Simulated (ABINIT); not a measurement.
# Beyond one shot: SnSe2 (P-3m1), part 3 of 3

Wanted: G0W0 and self-consistent gaps of SnSe2 (P-3m1), with the cost of the cycles.

ABINIT 10.8.3; PBE and many-body steps on it, plane waves. Known limits of the many-body steps: not at the basis limit; no spin-orbit coupling; coarse k mesh.

So far. Step 11 (QSGW, cycle 3): Against the cycle before, the gap moves by +0.023 eV.

### 14. QSGW, cycle 4

This step: QSGW on PBE, plane waves, norm-conserving pseudopotentials.

Contents of run.abi:

```
acell 3*1.0 Angstrom
rprim 
  3.810999999987 0.000000000003 0.000000000000
  -1.905499999996 3.300422813810 0.000000000000
  0.000000000000 0.000000000000 6.136000000000
ntypat 2
znucl 50 34
natom 3
typat 1 2 2
xred 
  0.000000000000 0.000000000000 0.000000000000
  0.333333333333 0.666666666667 0.249000000000
  0.666666666667 0.333333333333 0.751000000000
pp_dirpath "pseudos"
pseudos "Sn.upf, Se.upf"
ecut 48
ngkpt 3 3 2
nshiftk 1
shiftk 0 0 0
kptopt 1
chksymbreak 0
istwfk *1
occopt 1
irdwfk 1
optdriver 4
nband 124
gwcalctyp 28
ecutsigx 48
symsigma 0
nkptgw 6
kptgw 
  0.0000000000 0.0000000000 0.0000000000
  0.3333333333 0.0000000000 0.0000000000
  0.3333333333 0.3333333333 0.0000000000
  0.0000000000 0.0000000000 0.5000000000
  0.3333333333 0.0000000000 0.5000000000
  0.3333333333 0.3333333333 0.5000000000
bdgw 
  30 51
  30 51
  30 51
  30 51
  30 51
  30 51
ecuteps 4
irdscr 1
ppmodel 1
irdqps 1
rhoqpmix 0.3
indata_prefix "in"
outdata_prefix "out"
tmpdata_prefix "tmp"
```

On the command line:

```console
> OMP_NUM_THREADS=1 mpirun -n 4 abinit run.abi > log
```

Numbers of over 12 decimals in the logs are rounded to 6 here.

Output:

```text
.Version 10.8.3 of ABINIT. v10.8.2 released Aug 2026.

 Symmetries : space group P-3 m 1 (#164); Bravais hP (primitive hexag.)
[... echo of the input left out ...]
== DATASET  1 ==================================================================
-   mpi_nproc: 4, omp_nthreads: 1 (-1 if OMP is not activated)

--- !DatasetInfo
iteration_state: {dtset: 1, }
dimensions: {natom: 3, nkpt: 6, mband: 124, nsppol: 1, nspinor: 1, nspden: 1, mpw: 8305, }
cutoff_energies: {ecut:  48.0, pawecutdg:  -1.0, }
[...]
.  kptgw no:  4; Maximum DeltaE = (   0.012   0.006) for band index:  1
.  kptgw no:  5; Maximum DeltaE = (   0.007   0.003) for band index:  2
.  kptgw no:  6; Maximum DeltaE = (  -0.016  -0.000) for band index: 10

== END DATASET(S) ==============================================================
================================================================================

 -outvars: echo values of variables after computation  --------
           etotal      0.0000000000E+00
            nband         124
             nkpt           6
          spgroup         164
 [... the other variables as echoed above ...]

 Calculation completed.
```

Elapsed: 1.9 min, on 4 MPI ranks of Arm Neoverse V1, shared host; peak memory 2.4 GiB.

This step gave:

```yaml
quasiparticle_gap_on_the_mesh: 1.801 eV
gap_of_the_density_functional_on_the_mesh: 1.100 eV
k_of_the_valence_top: 0, 0, 0
k_of_the_conduction_bottom: 0, 0, 0
least_direct_quasiparticle_gap_on_the_computed_points: 1.801 eV
```

Against the cycle before, the gap moves by +0.017 eV.

### 15. Screening, 3×3×2 mesh, 124 bands, screening to 108.8 eV

This step: RPA screening on PBE, plane waves, norm-conserving pseudopotentials.

Contents of run.abi:

```
acell 3*1.0 Angstrom
rprim 
  3.810999999987 0.000000000003 0.000000000000
  -1.905499999996 3.300422813810 0.000000000000
  0.000000000000 0.000000000000 6.136000000000
ntypat 2
znucl 50 34
natom 3
typat 1 2 2
xred 
  0.000000000000 0.000000000000 0.000000000000
  0.333333333333 0.666666666667 0.249000000000
  0.666666666667 0.333333333333 0.751000000000
pp_dirpath "pseudos"
pseudos "Sn.upf, Se.upf"
ecut 48
ngkpt 3 3 2
nshiftk 1
shiftk 0 0 0
kptopt 1
chksymbreak 0
istwfk *1
occopt 1
irdwfk 1
optdriver 3
nband 124
ecuteps 4
inclvkb 2
awtr 1
symchi 1
gwcalctyp 28
mbpt_sciss 0.847 eV
nqptdm 1
qptdm 
  0 0 0
indata_prefix "in"
outdata_prefix "out"
tmpdata_prefix "tmp"
```

Output:

```text
.Version 10.8.3 of ABINIT. v10.8.2 released Aug 2026.

 Symmetries : space group P-3 m 1 (#164); Bravais hP (primitive hexag.)
[... echo of the input left out ...]
== DATASET  1 ==================================================================
-   mpi_nproc: 4, omp_nthreads: 1 (-1 if OMP is not activated)

--- !DatasetInfo
iteration_state: {dtset: 1, }
dimensions: {natom: 3, nkpt: 6, mband: 124, nsppol: 1, nspinor: 1, nspden: 1, mpw: 8305, }
cutoff_energies: {ecut:  48.0, pawecutdg:  -1.0, }
[...]
[... chi0 elements left out ...]
 For q-point:  0.000010 0.000020 0.000030
  dielectric constant =  14.9648
  dielectric constant without local fields =  16.8520

  Average fulfillment of the sum rule on Im[epsilon] for q-point    1 :     36.19  [%]
[... wings left out ...]
== END DATASET(S) ==============================================================
================================================================================

 -outvars: echo values of variables after computation  --------
           etotal      0.0000000000E+00
            nband         124
             nkpt           6
          spgroup         164
 [... the other variables as echoed above ...]

 Calculation completed.
```

Wall time 24 s (4 MPI ranks); peak memory 1.2 GiB; 94 s of CPU time.

This step gave:

```
ε∞ with local fields, on this mesh, along the program's q direction : 14.96
the same without local fields                                       : 16.85
plasma frequency                                                    : 35.36 eV
plane waves in the screening matrix                                 : 197
```

This screening uses the functional's bands under a rigid shift, the mean opening of the cycle before.

### 16. Screening, 3×3×2 mesh, 124 bands, screening to 108.8 eV

This step: RPA screening on PBE from quasiparticle energies and orbitals, plane waves, norm-conserving pseudopotentials.

run.abi: that of step 15 with these lines changed.

```diff
@@ -30,7 +30,11 @@
 symchi 1
+irdqps 1
 gwcalctyp 28
-mbpt_sciss 0.847 eV
-nqptdm 1
+nqptdm 5
 qptdm 
-  0 0 0
+  0.3333333333 0.0000000000 0.0000000000
+  0.3333333333 0.3333333333 0.0000000000
+  0.0000000000 0.0000000000 0.5000000000
+  0.3333333333 0.0000000000 0.5000000000
+  0.3333333333 0.3333333333 0.5000000000
 indata_prefix "in"
```

Contents of mrgscr.stdin:

```
2
merged
q0_SCR
out_SCR
1
```

On the command line:

```console
> OMP_NUM_THREADS=1 mpirun -n 4 abinit run.abi > log; mrgscr < mrgscr.stdin
```

Output:

```text
.Version 10.8.3 of ABINIT. v10.8.2 released Aug 2026.

 Symmetries : space group P-3 m 1 (#164); Bravais hP (primitive hexag.)
[... echo of the input left out ...]
== DATASET  1 ==================================================================
-   mpi_nproc: 4, omp_nthreads: 1 (-1 if OMP is not activated)

--- !DatasetInfo
iteration_state: {dtset: 1, }
dimensions: {natom: 3, nkpt: 6, mband: 124, nsppol: 1, nspinor: 1, nspden: 1, mpw: 8305, }
cutoff_energies: {ecut:  48.0, pawecutdg:  -1.0, }
[...]
q-point number  1        q = ( 0.333333, 0.000000, 0.000000) [r.l.u.]
--------------------------------------------------------------------------------
[... chi0 elements left out ...]
  Average fulfillment of the sum rule on Im[epsilon] for q-point    2 :     39.37  [%]

--------------------------------------------------------------------------------
  q-point number  2        q = ( 0.333333, 0.333333, 0.000000) [r.l.u.]
--------------------------------------------------------------------------------
[... chi0 elements left out ...]
  Average fulfillment of the sum rule on Im[epsilon] for q-point    3 :     37.62  [%]

 [... 3 further q-points ...]
```

Run time: 25 s. Hardware: 4 MPI ranks; peak memory 1.1 GiB.

Numbers from this step:

```
plasma frequency                    : 35.36 eV
plane waves in the screening matrix : 197
```

This screening reads the quasiparticle levels of the cycle before.

### 17. QSGW, cycle 5

This step: QSGW on PBE, plane waves, norm-conserving pseudopotentials.

run.abi: that of step 16 with these lines changed.

```diff
@@ -24,12 +24,10 @@
 irdwfk 1
-optdriver 3
+optdriver 4
 nband 124
-ecuteps 4
-inclvkb 2
-awtr 1
-symchi 1
-irdqps 1
 gwcalctyp 28
-nqptdm 5
-qptdm 
+ecutsigx 48
+symsigma 0
+nkptgw 6
+kptgw 
+  0.0000000000 0.0000000000 0.0000000000
   0.3333333333 0.0000000000 0.0000000000
@@ -39,2 +37,14 @@
   0.3333333333 0.3333333333 0.5000000000
+bdgw 
+  30 51
+  30 51
+  30 51
+  30 51
+  30 51
+  30 51
+ecuteps 4
+irdscr 1
+ppmodel 1
+irdqps 1
+rhoqpmix 0.3
 indata_prefix "in"
```

On the command line:

```console
> OMP_NUM_THREADS=1 mpirun -n 4 abinit run.abi > log
```

Output:

```text
.Version 10.8.3 of ABINIT. v10.8.2 released Aug 2026.

 Symmetries : space group P-3 m 1 (#164); Bravais hP (primitive hexag.)
[... echo of the input left out ...]
== DATASET  1 ==================================================================
-   mpi_nproc: 4, omp_nthreads: 1 (-1 if OMP is not activated)

--- !DatasetInfo
iteration_state: {dtset: 1, }
dimensions: {natom: 3, nkpt: 6, mband: 124, nsppol: 1, nspinor: 1, nspden: 1, mpw: 8305, }
cutoff_energies: {ecut:  48.0, pawecutdg:  -1.0, }
[...]
.  kptgw no:  4; Maximum DeltaE = (   0.008   0.006) for band index:  1
.  kptgw no:  5; Maximum DeltaE = (   0.014   0.000) for band index: 22
.  kptgw no:  6; Maximum DeltaE = (  -0.007   0.000) for band index: 10

== END DATASET(S) ==============================================================
================================================================================

 -outvars: echo values of variables after computation  --------
           etotal      0.0000000000E+00
            nband         124
             nkpt           6
          spgroup         164
 [... the other variables as echoed above ...]

 Calculation completed.
```

Wall time 1.9 min (4 MPI ranks); peak memory 2.4 GiB.

Numbers from this step:

| Quantity | Value |
| --- | --- |
| quasiparticle gap on the mesh | 1.817 eV |
| gap of the density functional on the mesh | 1.100 eV |
| k of the valence top | 0, 0, 0 |
| k of the conduction bottom | 0, 0, 0 |
| least direct quasiparticle gap on the computed points | 1.817 eV |

Against the cycle before, the gap moves by +0.016 eV.

### 18. Screening, 3×3×2 mesh, 124 bands, screening to 108.8 eV

This step: RPA screening on PBE, plane waves, norm-conserving pseudopotentials.

Contents of run.abi:

```
acell 3*1.0 Angstrom
rprim 
  3.810999999987 0.000000000003 0.000000000000
  -1.905499999996 3.300422813810 0.000000000000
  0.000000000000 0.000000000000 6.136000000000
ntypat 2
znucl 50 34
natom 3
typat 1 2 2
xred 
  0.000000000000 0.000000000000 0.000000000000
  0.333333333333 0.666666666667 0.249000000000
  0.666666666667 0.333333333333 0.751000000000
pp_dirpath "pseudos"
pseudos "Sn.upf, Se.upf"
ecut 48
ngkpt 3 3 2
nshiftk 1
shiftk 0 0 0
kptopt 1
chksymbreak 0
istwfk *1
occopt 1
irdwfk 1
optdriver 3
nband 124
ecuteps 4
inclvkb 2
awtr 1
symchi 1
gwcalctyp 28
mbpt_sciss 0.858 eV
nqptdm 1
qptdm 
  0 0 0
indata_prefix "in"
outdata_prefix "out"
tmpdata_prefix "tmp"
```

Output:

```text
.Version 10.8.3 of ABINIT. v10.8.2 released Aug 2026.

 Symmetries : space group P-3 m 1 (#164); Bravais hP (primitive hexag.)
[... echo of the input left out ...]
== DATASET  1 ==================================================================
-   mpi_nproc: 4, omp_nthreads: 1 (-1 if OMP is not activated)

--- !DatasetInfo
iteration_state: {dtset: 1, }
dimensions: {natom: 3, nkpt: 6, mband: 124, nsppol: 1, nspinor: 1, nspden: 1, mpw: 8305, }
cutoff_energies: {ecut:  48.0, pawecutdg:  -1.0, }
[...]
[... chi0 elements left out ...]
 For q-point:  0.000010 0.000020 0.000030
  dielectric constant =  14.9232
  dielectric constant without local fields =  16.8030

  Average fulfillment of the sum rule on Im[epsilon] for q-point    1 :     36.21  [%]
[... wings left out ...]
== END DATASET(S) ==============================================================
================================================================================

 -outvars: echo values of variables after computation  --------
           etotal      0.0000000000E+00
            nband         124
             nkpt           6
          spgroup         164
 [... the other variables as echoed above ...]

 Calculation completed.
```

The job ended after 24 s (4 MPI ranks; peak memory 1.2 GiB).

This step gave:

```yaml
eps_infinity_with_local_fields_on_this_mesh_along_the_program_s_q_direction: 14.92
the_same_without_local_fields: 16.80
plasma_frequency: 35.36 eV
plane_waves_in_the_screening_matrix: 197
```

This screening uses the functional's bands under a rigid shift, the mean opening of the cycle before.

### 19. Screening, 3×3×2 mesh, 124 bands, screening to 108.8 eV

This step: RPA screening on PBE from quasiparticle energies and orbitals, plane waves, norm-conserving pseudopotentials.

run.abi: that of step 18 with these lines changed.

```diff
@@ -30,7 +30,11 @@
 symchi 1
+irdqps 1
 gwcalctyp 28
-mbpt_sciss 0.858 eV
-nqptdm 1
+nqptdm 5
 qptdm 
-  0 0 0
+  0.3333333333 0.0000000000 0.0000000000
+  0.3333333333 0.3333333333 0.0000000000
+  0.0000000000 0.0000000000 0.5000000000
+  0.3333333333 0.0000000000 0.5000000000
+  0.3333333333 0.3333333333 0.5000000000
 indata_prefix "in"
```

mrgscr.stdin is that of step 16.

On the command line:

```console
> OMP_NUM_THREADS=1 mpirun -n 4 abinit run.abi > log; mrgscr < mrgscr.stdin
```

Output:

```text
.Version 10.8.3 of ABINIT. v10.8.2 released Aug 2026.

 Symmetries : space group P-3 m 1 (#164); Bravais hP (primitive hexag.)
[... echo of the input left out ...]
== DATASET  1 ==================================================================
-   mpi_nproc: 4, omp_nthreads: 1 (-1 if OMP is not activated)

--- !DatasetInfo
iteration_state: {dtset: 1, }
dimensions: {natom: 3, nkpt: 6, mband: 124, nsppol: 1, nspinor: 1, nspden: 1, mpw: 8305, }
cutoff_energies: {ecut:  48.0, pawecutdg:  -1.0, }
[...]
q-point number  1        q = ( 0.333333, 0.000000, 0.000000) [r.l.u.]
--------------------------------------------------------------------------------
[... chi0 elements left out ...]
  Average fulfillment of the sum rule on Im[epsilon] for q-point    2 :     39.37  [%]

--------------------------------------------------------------------------------
  q-point number  2        q = ( 0.333333, 0.333333, 0.000000) [r.l.u.]
--------------------------------------------------------------------------------
[... chi0 elements left out ...]
  Average fulfillment of the sum rule on Im[epsilon] for q-point    3 :     37.62  [%]

 [... 3 further q-points ...]
```

Run time: 25 s. Hardware: 4 MPI ranks; peak memory 1.1 GiB.

Numbers from this step:

```yaml
plasma_frequency: 35.36 eV
plane_waves_in_the_screening_matrix: 197
```

This screening reads the quasiparticle levels of the cycle before.

### 20. QSGW, cycle 6

This step: QSGW on PBE, plane waves, norm-conserving pseudopotentials.

run.abi: that of step 19 with these lines changed.

```diff
@@ -24,12 +24,10 @@
 irdwfk 1
-optdriver 3
+optdriver 4
 nband 124
-ecuteps 4
-inclvkb 2
-awtr 1
-symchi 1
-irdqps 1
 gwcalctyp 28
-nqptdm 5
-qptdm 
+ecutsigx 48
+symsigma 0
+nkptgw 6
+kptgw 
+  0.0000000000 0.0000000000 0.0000000000
   0.3333333333 0.0000000000 0.0000000000
@@ -39,2 +37,14 @@
   0.3333333333 0.3333333333 0.5000000000
+bdgw 
+  30 51
+  30 51
+  30 51
+  30 51
+  30 51
+  30 51
+ecuteps 4
+irdscr 1
+ppmodel 1
+irdqps 1
+rhoqpmix 0.3
 indata_prefix "in"
```

On the command line:

```console
> OMP_NUM_THREADS=1 mpirun -n 4 abinit run.abi > log
```

Output:

```text
.Version 10.8.3 of ABINIT. v10.8.2 released Aug 2026.

 Symmetries : space group P-3 m 1 (#164); Bravais hP (primitive hexag.)
[... echo of the input left out ...]
== DATASET  1 ==================================================================
-   mpi_nproc: 4, omp_nthreads: 1 (-1 if OMP is not activated)

--- !DatasetInfo
iteration_state: {dtset: 1, }
dimensions: {natom: 3, nkpt: 6, mband: 124, nsppol: 1, nspinor: 1, nspden: 1, mpw: 8305, }
cutoff_energies: {ecut:  48.0, pawecutdg:  -1.0, }
[...]
.  kptgw no:  4; Maximum DeltaE = (   0.001   0.006) for band index:  1
.  kptgw no:  5; Maximum DeltaE = (   0.003  -0.000) for band index: 22
.  kptgw no:  6; Maximum DeltaE = (   0.002  -0.003) for band index: 21

== END DATASET(S) ==============================================================
================================================================================

 -outvars: echo values of variables after computation  --------
           etotal      0.0000000000E+00
            nband         124
             nkpt           6
          spgroup         164
 [... the other variables as echoed above ...]

 Calculation completed.
```

The job ended after 1.9 min (4 MPI ranks; peak memory 2.4 GiB; 7.5 min of CPU time).

Numbers from this step:

```yaml
quasiparticle_gap_on_the_mesh: 1.821 eV
gap_of_the_density_functional_on_the_mesh: 1.100 eV
k_of_the_valence_top: 0, 0, 0
k_of_the_conduction_bottom: 0, 0, 0
least_direct_quasiparticle_gap_on_the_computed_points: 1.821 eV
```

Against the cycle before, the gap moves by +0.004 eV.

### 21. Side by side

Times are wall times on 4 MPI ranks of Arm Neoverse V1, shared host. The host was busy with other work, so they are no guide to cost. A run's time includes the screening step that it read.

```
          run   mesh  bands  screening cutoff (eV)  DFT gap (eV)  gap on the mesh (eV)  direct (eV)  ε∞ used     time
         G0W0  3×3×2    124                  108.8         1.100                 1.672        1.672    19.52     51 s
QSGW, cycle 1  3×3×2    124                  108.8         1.100                 1.776        1.776    19.52  2.6 min
QSGW, cycle 2  3×3×2    124                  108.8         1.100                 1.761        1.761    15.13  2.7 min
QSGW, cycle 3  3×3×2    124                  108.8         1.100                 1.784        1.784    15.08  2.7 min
QSGW, cycle 4  3×3×2    124                  108.8         1.100                 1.801        1.801    15.01  2.7 min
QSGW, cycle 5  3×3×2    124                  108.8         1.100                 1.817        1.817    14.96  2.7 min
QSGW, cycle 6  3×3×2    124                  108.8         1.100                 1.821        1.821    14.92  2.7 min
```

### 22. Outcome

| Property | Result |
| --- | --- |
| G0W0 | 1.672 eV |
| QSGW, cycle 1 | 1.776 eV |
| QSGW, cycle 2 | 1.761 eV |
| QSGW, cycle 3 | 1.784 eV |
| QSGW, cycle 4 | 1.801 eV |
| QSGW, cycle 5 | 1.817 eV |
| QSGW, cycle 6 | 1.821 eV |
| known limits | not at the basis limit; no spin-orbit coupling; coarse k mesh |

Only the bands that the input lists are updated; the others, empty or deep, keep the functional's energies or take a rigid shift. QSGW ends at 1.82 eV, +0.15 eV from G0W0, after 6 cycles that took 15 min beside the first screening; the last moved the gap by 0.004 eV. Against experiment, by QSGW, cycle 6: the gap of 1.82 eV lies +0.61 eV from the measured 1.21 ± 0.04 eV (electronic, 77.6 K, 2018); the gap of 1.82 eV lies +0.82 eV from the measured 1 eV (indirect, quoted 2018); the direct gap of 1.82 eV lies +0.61 eV from the measured 1.207 eV (exciton, 300 K, 2021). An exciton line or allowed optical edge lies below the quasiparticle gap by the binding energy; a forbidden edge can push the onset above it. These are gaps on the mesh, at modest bands and cutoff. The calculation has static nuclei and no excitons; a measured gap holds zero-point and thermal motion, which mostly lowers it. Bands and cutoff are finite, so the gap is not at the basis limit. The miss can reach some tenths of an eV and take either sign; the mesh is an error of its own. A denser mesh or path gives a starting gap of 0.75 eV: the GW mesh misses a band edge, so its gaps are not the fundamental one. The 3×3×2 mesh is coarse for this cell, which bears on the long-range parts of exchange and screening. In the updated screening the q = 0 part is built from Kohn-Sham bands under a rigid shift, the other q from the quasiparticle levels. The many-body steps are scalar-relativistic: spin-orbit coupling is not in them.

[Paths, hosts, dates, memory and timing lines, banners, echoed tables and standing remarks are left out of the program output.]

[Logs are printed without paths, hosts, clocks, repeated set-up lines and the standing remarks that a program may print on its own settings, such as how far it seeks lower states.]

[Runs of the session that timed out or met a known fault of the program may be left out.]

[Hosts, paths, dates, database ids (printed as entryN), source tags and the programs' standing remarks are cut or masked in the printed files.]

[G0W0 gaps are taken among the corrected bands and points alone; a level outside them can change the order at an edge.]

[Where the unnamed code stands beside ABINIT at settings called matched, ABINIT's density can come from a denser mesh and the files from another edition; pairs whose starting gaps differed by over 0.03 eV were left out, so agreement reads better than it is.]
